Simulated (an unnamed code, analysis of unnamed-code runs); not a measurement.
# V_O (F centre) in CaO (Fm-3m), charge +1

How does the lattice of CaO (Fm-3m) respond to V_O (F centre) at charge +1, and which states lie at the filling edge? The model is a cell of 128 host atoms with 1 O taken out.

Program: the unnamed code. Level of theory: plane-wave PAW DFT, PBE; relaxation and single points of a defect supercell at fixed charge in a uniform background. Results are calculated unless marked as measured.

## 1. Starting point

The cell holds 127 atoms: 64 Ca and 63 O. Cell: a = 13.663 Å, b = 13.663 Å, c = 13.663 Å, α = 60.0°, β = 60.0°, γ = 60.0°. It derives from CaO (space group Fm-3m). Nearest the centre at fractional (0.375, 0.625, 0.375): Ca60 at 2.42 Å, Ca52 at 2.42 Å, Ca58 at 2.42 Å, Ca84 at 2.42 Å, Ca90 at 2.42 Å, Ca82 at 2.42 Å, O46 at 3.42 Å, O22 at 3.42 Å. The cell carries charge +1.

Screening for the image-charge correction: ε∞ = 3.79, ε0 = 16.73, from a response run on this crystal (DFPT, PBE) at that run's own cell.

The cell's shortest repeat is 13.7 Å.

Spin is on, and the cell's moment is fixed at 1 μB.

## 2. Relaxation, PBE

Random displacements of about 0.05 Å break the site symmetry at the start, so that the relaxation can reach a distorted minimum if there is one. Forces are taken at the zone centre alone. The cell holds 1 electron fewer than the neutral one, with a uniform background that keeps it neutral on the whole. The electron count is odd, so at least one spin is unpaired; this run locks the moment at 1 μB.

qp1_M1.relax_smeared/input.yaml

```yaml
crystal:
  lattice:
    - [0.0, 2.41534404, 2.41534404]
    - [2.41534404, 0.0, 2.41534404]
    - [2.41534404, 2.41534404, 0.0]
  atoms:
    - { symbol: Ca, position: [0.0, 0.0, 0.0] }
    - { symbol: O, position: [0.5, 0.5, 0.5] }
  supercell: [4, 4, 4]
  defects: [{ vacancy: 51 }]
total_charge: 1
basis:
  ecutwfc: 420
  xc_grid: 2
hamiltonian:
  xc: pbe
kpoints:
  mp_grid: { grid: [1, 1, 1] }
magnetization:
  spin_polarized: true
  initial_magnetization: 1
  spin_locking: { lock_magnetization: hard }
scf:
  occupations: { method: fermi_dirac, width: 0.01 }
  max_iter: 100
output:
  forces: true
  charged_corrections: { epsilon: 3.79, static_epsilon: 16.73 }
relax:
  f_tol: 0.01
  max_steps: 80
  random_displacement: { amplitude: 0.05, seed: 7 }
checkpoint:
  write: "../qp1_M1.relax_smeared.run"
  compress: false
  write_wavefunctions: true
  write_every: 100000
```

The run is started by

```
> dft run input.yaml --threads 4 --pin off --max-ram 18841MiB --backend cpu --events-out ev --progress --plain --runs-dir out
```

Numbers of over 12 decimals in the logs are rounded to 6 here.

The log of the run:

```text
[... repeated set-up lines and file paths are left out, and long positions are rounded to six places ...]
Engine: dft, aarch64-unknown-linux-gnu
Pseudopotentials: kind: paw
Pseudopotential: Ca, paw, valence charge 10, recommended cutoff 420 eV (normal), Ca.paw
Pseudopotential: O, paw, valence charge 6, recommended cutoff 420 eV (normal), O.paw
Functional definition: PBE
  parameter kappa = 0.804
  parameter beta = 0.066725
  exchange = pbe_x(kappa = kappa, mu = beta*pi^2/3)
  correlation = pbe_c(beta = beta)
Crystal: 127 atoms, lattice volume = 1803.628 Å³
Basis set: ecut = 420 eV, 35149 PW (Γ), exchange–correlation on 192×192×192 points (8 copies of the dense FFT grid, shifted against one another)
Bands: 636, of which v1, the nominal top of the filled ones, is band 509 counted from 1 (508 counted from 0)
Symmetry: 1 space group operations
k-points: 1
Non-local potential: Ca, projectors of the file, l = 0: 3, l = 1: 2, l = 2: 2
Non-local potential: O, projectors of the file, l = 0: 2, l = 1: 2, l = 2: 1
PAW form: soft (Blöchl's): semilocal exchange-correlation on the pseudo side does not see the compensation charge
PAW one-centre angular grid: Ca, 110 points (default); XC on 64 Gauss nodes
PAW one-centre angular grid: O, 110 points (default); XC on 64 Gauss nodes
Initial density: superposition of atomic densities (chi_scale 0.1, normalization cell, long waves kept (reshape's long-wave potential 0.40 eV rms))
Starting moments: Σ|m| = 1 μB on 127 of 127 sites
Initial wavefunctions: pseudopotential atomic-orbital guess
Functional: x = pbe(κ = 0.804, μ = 0.219515), c = pbe(β = 0.066725)
SCF iter   1: F=—  HF=-152292.682153 eV  |F-HF|=—  |Δ(HF+E_count)|=         —  Δρ=5.20e-2 (↑5.09e-2 ↓5.20e-2)  dr2=1.91e2  dr2_m=1.51e-2  M=1.000 μB ∫|m|=1.037 μB  β_m=0.30  ethr=3.10e-3  ⟨swp⟩=8.0  Hψ=5748  notcnv=0  defer=176
preconditioner: auto → Kerker (q_TF=auto, 2.480 Å⁻¹)  [metal: Δε(μ)=0.008 eV  Ē_g=16.574 eV  σ=0.010 eV  W_gap=0.21  n_scr=458 (ndim 8)  ℏωp=26.1 eV  f_vac=0.000  D(μ)=50.15/eV (n_scr^D=330)]
spin=Collinear: Kerker preconditioning applied to the charge; magnetization (m = ρ↑ − ρ↓) channel mixes plain (no charge-response kernel on spin).
SCF iter   2: F=—  HF=-152259.296094 eV  |F-HF|=—  |Δ(HF+E_count)|=    3.34e1  Δρ=2.24e-2 (↑2.23e-2 ↓2.24e-2)  dr2=4.14e1  dr2_m=5.57e-2  M=1.000 μB ∫|m|=1.111 μB  β_m=0.39  ethr=3.10e-3  ⟨swp⟩=2.0  Hψ=1962  notcnv=0  defer=242
SCF iter   3: F=—  HF=-152250.982690 eV  |F-HF|=—  |Δ(HF+E_count)|=    8.31e0  Δρ=1.06e-2 (↑1.05e-2 ↓1.06e-2)  dr2=1.03e1  dr2_m=1.62e-2  M=1.000 μB ∫|m|=1.078 μB  β_m=0.61  ethr=3.10e-3  ⟨swp⟩=3.5  Hψ=1940  notcnv=0  defer=242
SCF iter   4: F=—  HF=-152250.450516 eV  |F-HF|=—  |Δ(HF+E_count)|=   5.32e-1  Δρ=3.95e-3 (↑3.92e-3 ↓3.95e-3)  dr2=9.03e-1  dr2_m=5.80e-4  M=1.000 μB ∫|m|=1.067 μB  β_m=0.67  ethr=1.02e-3  ⟨swp⟩=3.0  Hψ=2290  notcnv=0  defer=242
SCF iter   5: F=—  HF=-152250.664152 eV  |F-HF|=—  |Δ(HF+E_count)|=   2.14e-1  Δρ=2.43e-3 (↑2.43e-3 ↓2.42e-3)  dr2=3.80e-1  dr2_m=1.99e-4  M=1.000 μB ∫|m|=1.043 μB  β_m=0.61  ethr=8.88e-5  ⟨swp⟩=2.0  Hψ=1716  notcnv=0  defer=245
SCF iter   6: F=—  HF=-152250.661054 eV  |F-HF|=—  |Δ(HF+E_count)|=   3.10e-3  Δρ=5.15e-4 (↑4.54e-4 ↓5.15e-4)  dr2=2.18e-2  dr2_m=6.61e-5  M=1.000 μB ∫|m|=1.036 μB  β_m=0.74  ethr=3.73e-5  ⟨swp⟩=2.0  Hψ=1755  notcnv=0  defer=245
SCF iter   7: F=—  HF=-152250.675651 eV  |F-HF|=—  |Δ(HF+E_count)|=   1.46e-2  Δρ=1.43e-4 (↑1.39e-4 ↓1.43e-4)  dr2=1.59e-3  dr2_m=1.17e-5  M=1.000 μB ∫|m|=1.030 μB  β_m=0.82  ethr=2.15e-6  ⟨swp⟩=3.0  Hψ=1459  notcnv=0  defer=245
SCF iter   8: F=—  HF=-152250.672184 eV  |F-HF|=—  |Δ(HF+E_count)|=   3.47e-3  Δρ=9.18e-5 (↑8.83e-5 ↓9.18e-5)  dr2=5.04e-4  dr2_m=1.10e-6  M=1.000 μB ∫|m|=1.028 μB  β_m=0.70  ethr=1.56e-7  ⟨swp⟩=3.0  Hψ=1932  notcnv=0  defer=245
SCF iter   9: F=—  HF=-152250.672126 eV  |F-HF|=—  |Δ(HF+E_count)|=   5.83e-5  Δρ=2.74e-5 (↑2.68e-5 ↓2.74e-5)  dr2=4.50e-5  dr2_m=3.35e-7  M=1.000 μB ∫|m|=1.028 μB  β_m=0.73  ethr=4.95e-8  ⟨swp⟩=2.0  Hψ=1657  notcnv=0  defer=245
SCF iter  10: F=—  HF=-152250.672130 eV  |F-HF|=—  |Δ(HF+E_count)|=   4.57e-6  Δρ=6.96e-6 (↑6.27e-6 ↓6.96e-6)  dr2=3.76e-6  dr2_m=4.27e-8  M=1.000 μB ∫|m|=1.028 μB  β_m=0.76  ethr=4.43e-9  ⟨swp⟩=2.0  Hψ=1916  notcnv=0  defer=245
SCF iter  11: F=-152250.672130 eV  HF=-152250.672131 eV  |F-HF|=1.14e-6  |Δ(HF+E_count)|=   8.63e-7  Δρ=4.84e-6 (↑4.84e-6 ↓4.82e-6)  dr2=1.49e-6  dr2_m=3.41e-9  M=1.000 μB ∫|m|=1.028 μB  ethr=2.46e-10  ⟨swp⟩=3.5  Hψ=3187  notcnv=0
SCF 1 converged in 11 iterations: F = -152250.672130 eV  dr2 = 1.49e-6
  greatest PAW one-centre occupation: 0.995 electrons in one spin orbital (limit 2), on the Ca atom at site 51 (counted from 0), in its partial waves of l = 0
relax step   1: F+E_penalty+E_count = -152250.67212999 eV  Δ(F+E_penalty+E_count) = +0.000e0 eV  max|allowed force component| = 2.099e0 eV/Å  Δτ_max = 0.0000 Å  (11 SCF iters, dr2 threshold 2.50e-6 eV, accepted)
[... the SCF cycles and remarks between the steps are left out from here to the last step ...]
relax step   2: F+E_penalty+E_count = -152252.44372368 eV  Δ(F+E_penalty+E_count) = -1.772e0 eV  max|allowed force component| = 6.327e-1 eV/Å  Δτ_max = 0.1991 Å  (7 SCF iters, dr2 threshold 1.00e-4 eV, accepted)
relax step   3: F+E_penalty+E_count = -152252.80416007 eV  Δ(F+E_penalty+E_count) = -3.604e-1 eV  max|allowed force component| = 1.059e-2 eV/Å  Δτ_max = 0.0542 Å  (6 SCF iters, dr2 threshold 2.50e-5 eV, accepted)
relax step   4: F+E_penalty+E_count = -152252.80416684 eV  Δ(F+E_penalty+E_count) = -6.774e-6 eV  max|allowed force component| = 1.059e-2 eV/Å  Δτ_max = 0.0000 Å  (4 SCF iters, accepted)
SCF iter   1: F=—  HF=-152252.809316 eV  |F-HF|=—  |Δ(HF+E_count)|=         —  Δρ=6.98e-5 (↑6.98e-5 ↓6.98e-5)  dr2=3.30e-4  dr2_m=1.11e-7  M=1.000 μB ∫|m|=1.024 μB  β_m=0.30  ethr=4.73e-7  ⟨swp⟩=5.5  Hψ=2811  notcnv=0  defer=245
SCF iter   2: F=—  HF=-152252.809270 eV  |F-HF|=—  |Δ(HF+E_count)|=   4.63e-5  Δρ=4.74e-5 (↑4.73e-5 ↓4.74e-5)  dr2=1.56e-4  dr2_m=5.53e-8  M=1.000 μB ∫|m|=1.024 μB  β_m=0.60  ethr=3.24e-8  ⟨swp⟩=1.0  Hψ=1464  notcnv=0  defer=245
SCF iter   3: F=—  HF=-152252.809260 eV  |F-HF|=—  |Δ(HF+E_count)|=   1.00e-5  Δρ=1.29e-5 (↑1.29e-5 ↓1.28e-5)  dr2=9.92e-6  dr2_m=2.52e-9  M=1.000 μB ∫|m|=1.024 μB  β_m=0.60  ethr=1.53e-8  ⟨swp⟩=2.0  Hψ=1871  notcnv=0  defer=245
SCF iter   4: F=—  HF=-152252.804570 eV  |F-HF|=—  |Δ(HF+E_count)|=   4.69e-3  Δρ=5.05e-6 (↑5.05e-6 ↓4.97e-6)  dr2=1.38e-6  dr2_m=6.17e-10  M=1.000 μB ∫|m|=1.024 μB  β_m=0.61  ethr=9.75e-10  ⟨swp⟩=2.0  Hψ=1532  notcnv=0  defer=245
SCF iter   5: F=-152252.804570 eV  HF=-152252.804570 eV  |F-HF|=6.20e-8  |Δ(HF+E_count)|=   6.08e-8  Δρ=1.27e-6 (↑1.27e-6 ↓1.27e-6)  dr2=7.52e-8  dr2_m=1.05e-10  M=1.000 μB ∫|m|=1.024 μB  ethr=9.83e-12  ⟨swp⟩=2.0  Hψ=3826  notcnv=0
SCF 5 converged in 5 iterations: F = -152252.804570 eV  dr2 = 7.52e-8
relax step   5: F+E_penalty+E_count = -152252.80457022 eV  Δ(F+E_penalty+E_count) = -4.034e-4 eV  max|allowed force component| = 9.803e-4 eV/Å  Δτ_max = 0.0021 Å  (5 SCF iters, accepted)
NSCF: frozen V_eff on 1 k-points
the band table was solved once a step of the walk had ended and its energy, with any forces and stress, was formed, with the checks that follow a solve (4994 applications of the Hamiltonian). They found nothing against the state; [...]
SCF converged after 5 iterations
Magnetization: 1.0000 μB (509.0000 up, 508.0000 down)
Absolute magnetization: 1.0259 μB (∫|ρ↑−ρ↓|, with the PAW one-centre terms)
Spin contamination: 0.0014 ħ² per cell (⟨S²⟩ above its minimum at these occupations)
Per-site moments (μB) at R_I (Å): [(0.000234827, 0.994571), (2.8524750616340175e-5, 0.995163), (0.000275757, 0.990725), [... 124 left out ...]
Free energy (F): -152252.804570 eV
Harris-Foulkes:  -152252.804570 eV  (|F-HF|=6.20e-8)
Internal energy: -152252.804570 eV  (E = F + TS)
E sigma→0 (E₀):  -152252.804570 eV
Fermi energy:    9.864581 (↑ 10.165341, ↓ 9.023927) eV
--- Per-component energies (eV) ---
  E_band       = -6694.958895
  E_kinetic    = 28979.412445
  E_local      = -57990.773522  (includes V_loc(G=0)·N_el)
  E_nonlocal   = 7082.496598
  E_hartree    = 19327.477412
  E_xc         = -13560.386125
  E_vxc        = -17058.236894  (∫ρ·V_xc dr)
  E_paw        = -64880.958705  (= ΣΔE_a)
  E_vpaw       = -6362.962437  (= ΣTr[D̂ρ^β])
  E_aug_tail   = 0.150497  (compensation charges beyond the density's cutoff)
  E_ewald      = -71210.223170
  E_smearing   = -0.000000  (= −TS)
  E_closure    = -0.000000  (closes the sum)
  E_deformation_potential = 18.836837  (in the stress; not in F)
  Σ components = -152252.804570   (vs F -152252.804570, Δ=0.00e0)
--- Forces (eV/Å), atoms counted from 1 ---
  atom   1  Ca    -0.00021721    -0.00036580    -0.00005593
  atom   2  O     -0.00007460     0.00014731     0.00004535
  [... 17 atoms left out ...]
  atom  20  O      0.00018811     0.00021945     0.00039186
  [... 1 atom left out ...]
  atom  22  O     -0.00028452    -0.00000374     0.00053307
  [... 5 atoms left out ...]
  atom  28  O     -0.00037016     0.00015778     0.00017991
  [... 15 atoms left out ...]
  atom  44  O      0.00024012     0.00002498     0.00016448
  [... 7 atoms left out ...]
  atom  52  Ca    -0.00007776     0.00013309    -0.00003452
  [... 5 atoms left out ...]
  atom  58  Ca    -0.00001170    -0.00009917    -0.00009409
  [... 1 atom left out ...]
  atom  60  Ca    -0.00001813    -0.00014147    -0.00011554
  [... 21 atoms left out ...]
  atom  82  Ca     0.00013830    -0.00003805    -0.00006150
  [... 1 atom left out ...]
  atom  84  Ca    -0.00011367     0.00003864     0.00005115
  [... 5 atoms left out ...]
  atom  90  Ca     0.00004653     0.00010313    -0.00041171
  [... 37 atoms left out ...]
  max |Σ_I F_I| component: 1.16e-3 eV/Å
--- Charged-cell corrections in eV (Makov–Payne, q = +1.000 e, ε = 16.730) ---
  F (periodic)     = -152252.804570  (uncorrected; the corrections below are reported, never added to it)
  E_corr1          = +0.102113  (monopole, q²α_M/2εL)
  F Makov-Payne    = -152252.702457  (F + E_corr1; no measured alignment; for a localised charge, not one spread in a band: unchecked)
  no potential alignment in this run, which stands beside a crystal: run the host's input off dft write-host-input, and read the two finished runs by dft place-levels (neither reads a slab, a wire or a sheet, whose cell leaves a vacuum)
--- Band table (eV) ---
  k-point 0 ↑: bands = ["-30.3280", "-30.3082", "-30.3082", "-30.3081", [... 628 left out ...] "15.2343", "15.2343", "15.2383", "15.2384"]
  k-point 0 ↓: bands = ["-30.3031", "-30.2833", "-30.2832", "-30.2832", [... 628 left out ...] "15.2381", "15.2381", "15.2427", "15.2427"]
--- Relaxed structure (5 steps of the walk, 5 accepted, 0 SCFs on fresh bases) ---
  F+E_penalty+E_count = -152252.80457022 eV   max|allowed force component| = 9.803e-4 eV/Å
  atoms:
    - { symbol: Ca, position: [-0.000274, 0.000330, -0.000205] }
    - { symbol: O, position: [0.125000, 0.124756, 0.125070] }
    [... 17 atoms left out ...]
    - { symbol: O, position: [0.126878, 0.625101, 0.375017] }
    [... 1 atom left out ...]
    - { symbol: O, position: [0.126876, 0.625102, 0.623088] }
    [... 5 atoms left out ...]
    - { symbol: O, position: [0.126877, 0.873172, 0.375021] }
    [... 15 atoms left out ...]
    - { symbol: O, position: [0.374947, 0.377038, 0.375015] }
    [... 7 atoms left out ...]
    - { symbol: Ca, position: [0.243555, 0.493717, 0.506404] }
    [... 5 atoms left out ...]
    - { symbol: Ca, position: [0.243558, 0.756496, 0.243626] }
    [... 1 atom left out ...]
    - { symbol: Ca, position: [0.243558, 0.756497, 0.506407] }
    [... 21 atoms left out ...]
    - { symbol: Ca, position: [0.506338, 0.493717, 0.243626] }
    [... 1 atom left out ...]
    - { symbol: Ca, position: [0.506334, 0.493718, 0.506405] }
    [... 5 atoms left out ...]
    - { symbol: Ca, position: [0.506338, 0.756502, 0.243621] }
    [... 37 atoms left out ...]
```

Run time: 5.6 min. Hardware: 4 threads of Arm Neoverse V1, shared host; peak memory 6.2 GiB; 22 min of CPU time.

Relaxation path:

```
step  energy less that of the first step (eV)  largest force component (eV/Å)
   1                                   0.0000                          2.0991
   2                                  -1.7716                          0.6327
   3                                  -2.1320                          0.0106
   4                                  -2.1320                          0.0106
   5                                  -2.1324                          0.0010
```

The atoms that moved most (Å, from the sites as typed, ahead of the random displacement):

```
atom      dx      dy      dz  length
Ca90   0.000   0.000   0.124   0.124
Ca60   0.123   0.000   0.000   0.123
Ca52   0.000   0.000  -0.123   0.123
Ca82  -0.123   0.000   0.000   0.123
Ca58   0.000  -0.123   0.000   0.123
Ca84   0.000   0.123   0.000   0.123
 O83   0.000  -0.019  -0.019   0.026
 O81   0.019   0.000  -0.019   0.026
```

The largest force component ends at 0.0010 eV/Å, within the tolerance of 0.01 eV/Å. The energy fell by 2.13 eV, counted from the randomly displaced start.

The atoms nearest to the centre after the run:

```
atom  distance (Å)
Ca82         2.538
Ca52         2.538
Ca84         2.538
Ca58         2.539
Ca90         2.539
Ca60         2.540
 O44         3.388
 O75         3.388
 O46         3.389
 O50         3.389
 O81         3.389
 O20         3.389
 O83         3.389
 O22         3.390
 O53         3.390
 O57         3.390
```

(Part 1 of 2 ends here.)

[Logs are printed without paths, hosts, clocks, repeated set-up lines and the standing remarks that a program may print on its own settings, such as how far it seeks lower states.]

[Hosts, paths, dates, database ids (printed as entryN), source tags and the programs' standing remarks are cut or masked in the printed files.]

[A defect's name tells the site on which it was built; relaxed atoms can leave that site.]

[For some hosts the program warned that the k-mesh of the response run may be too coarse for force constants and the static dielectric constant; such warnings are not shown here.]
